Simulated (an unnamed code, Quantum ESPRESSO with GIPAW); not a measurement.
# How 33S shifts follow the surroundings

All values are calculated: GIPAW with PBEsol, plane-wave PAW files from pslibrary 1.0.0 recipes, without spin-orbit coupling and without the macroscopic shape term, which differs by a few ppm between crystals (Quantum ESPRESSO with GIPAW, a patched development version); field gradients by the unnamed code, PAW set soft_2.

Some cells are computed entries of the Materials Project and may be hypothetical forms.

One S site from each crystal (a cation's neighbours lie within 1.2 to 1.3 times its shortest bond, with room for larger anions, an anion's are the cations that count it, and covalent partners count by their radii):

| crystal | space group | surroundings | neighbours | mean bond (Å) | σ_iso (ppm) | span (ppm) | \|C_Q\| (MHz) |
| --- | --- | --- | --- | --- | --- | --- | --- |
| Ag3SI | Pm-3m | bound to Ag6 | 6 | 2.445 | 1034.0 | 0.0 | 0.00 |
| CSO | Cm | bound to C | 1 | 1.558 | 722.5 | 461.8 | 26.29 |
| KCSN | Ima2 | bound to C | 1 | 1.641 | 667.5 | 355.1 | 36.41 |
| SiS2 | I-42d | bound to Si2 | 2 | 2.131 | 420.9 | 129.9 | 22.02 |
| CH4N2S | Pmc2_1 | bound to C | 1 | 1.704 | 406.7 | 242.8 | 35.53 |
| Na3PS4 | I-43m | bound to PNa6 | 7 | 2.985 | 222.5 | 539.1 | 32.20 |
| K3SbS4 | I-43m | bound to SbK6 | 7 | 3.327 | 221.4 | 445.2 | 33.61 |
| KNaSO4 | P-3m1 | SO4 | 4 | 1.494 | 104.6 | 68.6 | 2.65 |
| Na2SO4 | Fddd | SO4 | 4 | 1.492 | 96.2 | 5.5 | 0.53 |
| KSO2F | P2_1/m | SFO2 | 3 | 1.582 | -169.4 | 335.3 | 34.46 |

Ranges by kind of site: C: 406.7 to 722.5 ppm (3 sites); O4: 96.2 to 104.6 ppm (2 sites).

**Question.** Estimate the values for two more sites:

| crystal | space group | surroundings | neighbours | mean bond (Å) |
| --- | --- | --- | --- | --- |
| K2S2O7 | C2/c | SO4 | 4 | 1.507 |
| K3SO4F | P-43m | SO4 | 4 | 1.495 |

Calculated:

| crystal | space group | surroundings | neighbours | mean bond (Å) | σ_iso (ppm) | span (ppm) | \|C_Q\| (MHz) |
| --- | --- | --- | --- | --- | --- | --- | --- |
| K2S2O7 | C2/c | SO4 | 4 | 1.507 | 127.7 | 224.0 | 11.92 |
| K3SO4F | P-43m | SO4 | 4 | 1.495 | 98.4 | 0.0 | 0.00 |

K2S2O7 (C2/c) lies 23 ppm outside the range of the 2 listed sites of the same kind. K3SO4F (P-43m) lies inside the range of the 2 listed sites of the same kind.

Wall times in the study that this comes from, which may hold more runs than are used here (PBEsol), on shared hosts:

| program | run | formula | atoms | k-mesh | cutoff | hardware | runs | wall time |
| --- | --- | --- | --- | --- | --- | --- | --- | --- |
| unnamed code | SCF and fields at the nuclei | KNaSO4; H4CSN2 | 14 to 16 | 3×4×3 to 4×4×3 | 420 eV | 4 threads of Arm Neoverse V1 | 2 | 1.9 to 2.9 s each |
| unnamed code | SCF and fields at the nuclei | CSO; KCSN | 3 to 8 | 4×4×4 | 420 eV | 4 threads of AMD EPYC 9R45 (Zen 5) | 2 | 0.47 to 0.72 s each |
| unnamed code | SCF and fields at the nuclei | K3SbS4 | 8 | 7×7×7 | 420 eV | 4 threads of Arm Neoverse N1 | 1 | 5.8 s |
| unnamed code | SCF and fields at the nuclei | K2S2O7; Na2SO4 | 14 to 22 | 3×3×3 to 4×4×4 | 420 eV | 8 threads of Arm Neoverse V2 | 2 | 1.5 to 2.4 s each |
| unnamed code | SCF and fields at the nuclei | KSO2F | 10 | 4×3×3 | 420 eV | 4 threads of Intel Xeon Platinum 8375C at 2.90GHz (Ice Lake) | 1 | 1.3 s |
| unnamed code | SCF and fields at the nuclei | SiS2 | 6 | 6×6×6 | 420 eV | 2 threads of Arm Neoverse V2 | 1 | 4.7 s |
| unnamed code | SCF and fields at the nuclei | Ag3SI | 5 | 5×5×5 | 420 eV | 2 threads of Arm Neoverse N1 | 1 | 6.4 s |
| unnamed code | SCF and fields at the nuclei | K3SO4F | 9 | 3×3×3 | 420 eV | 4 threads of Arm Neoverse V2 | 1 | 0.98 s |
| unnamed code | SCF and fields at the nuclei | Na3PS4 | 8 | 6×6×6 | 420 eV | 4 threads of Intel Xeon Platinum 8488C (Sapphire Rapids) | 1 | 2 s |

Each time is that of one step. Some steps read the files of earlier runs, which need not all be listed here.

[Hosts, paths, dates, database ids (printed as entryN), source tags and the programs' standing remarks are cut or masked in the printed files.]

[This study's Quantum ESPRESSO runs used a patched development version (8.0dev).]
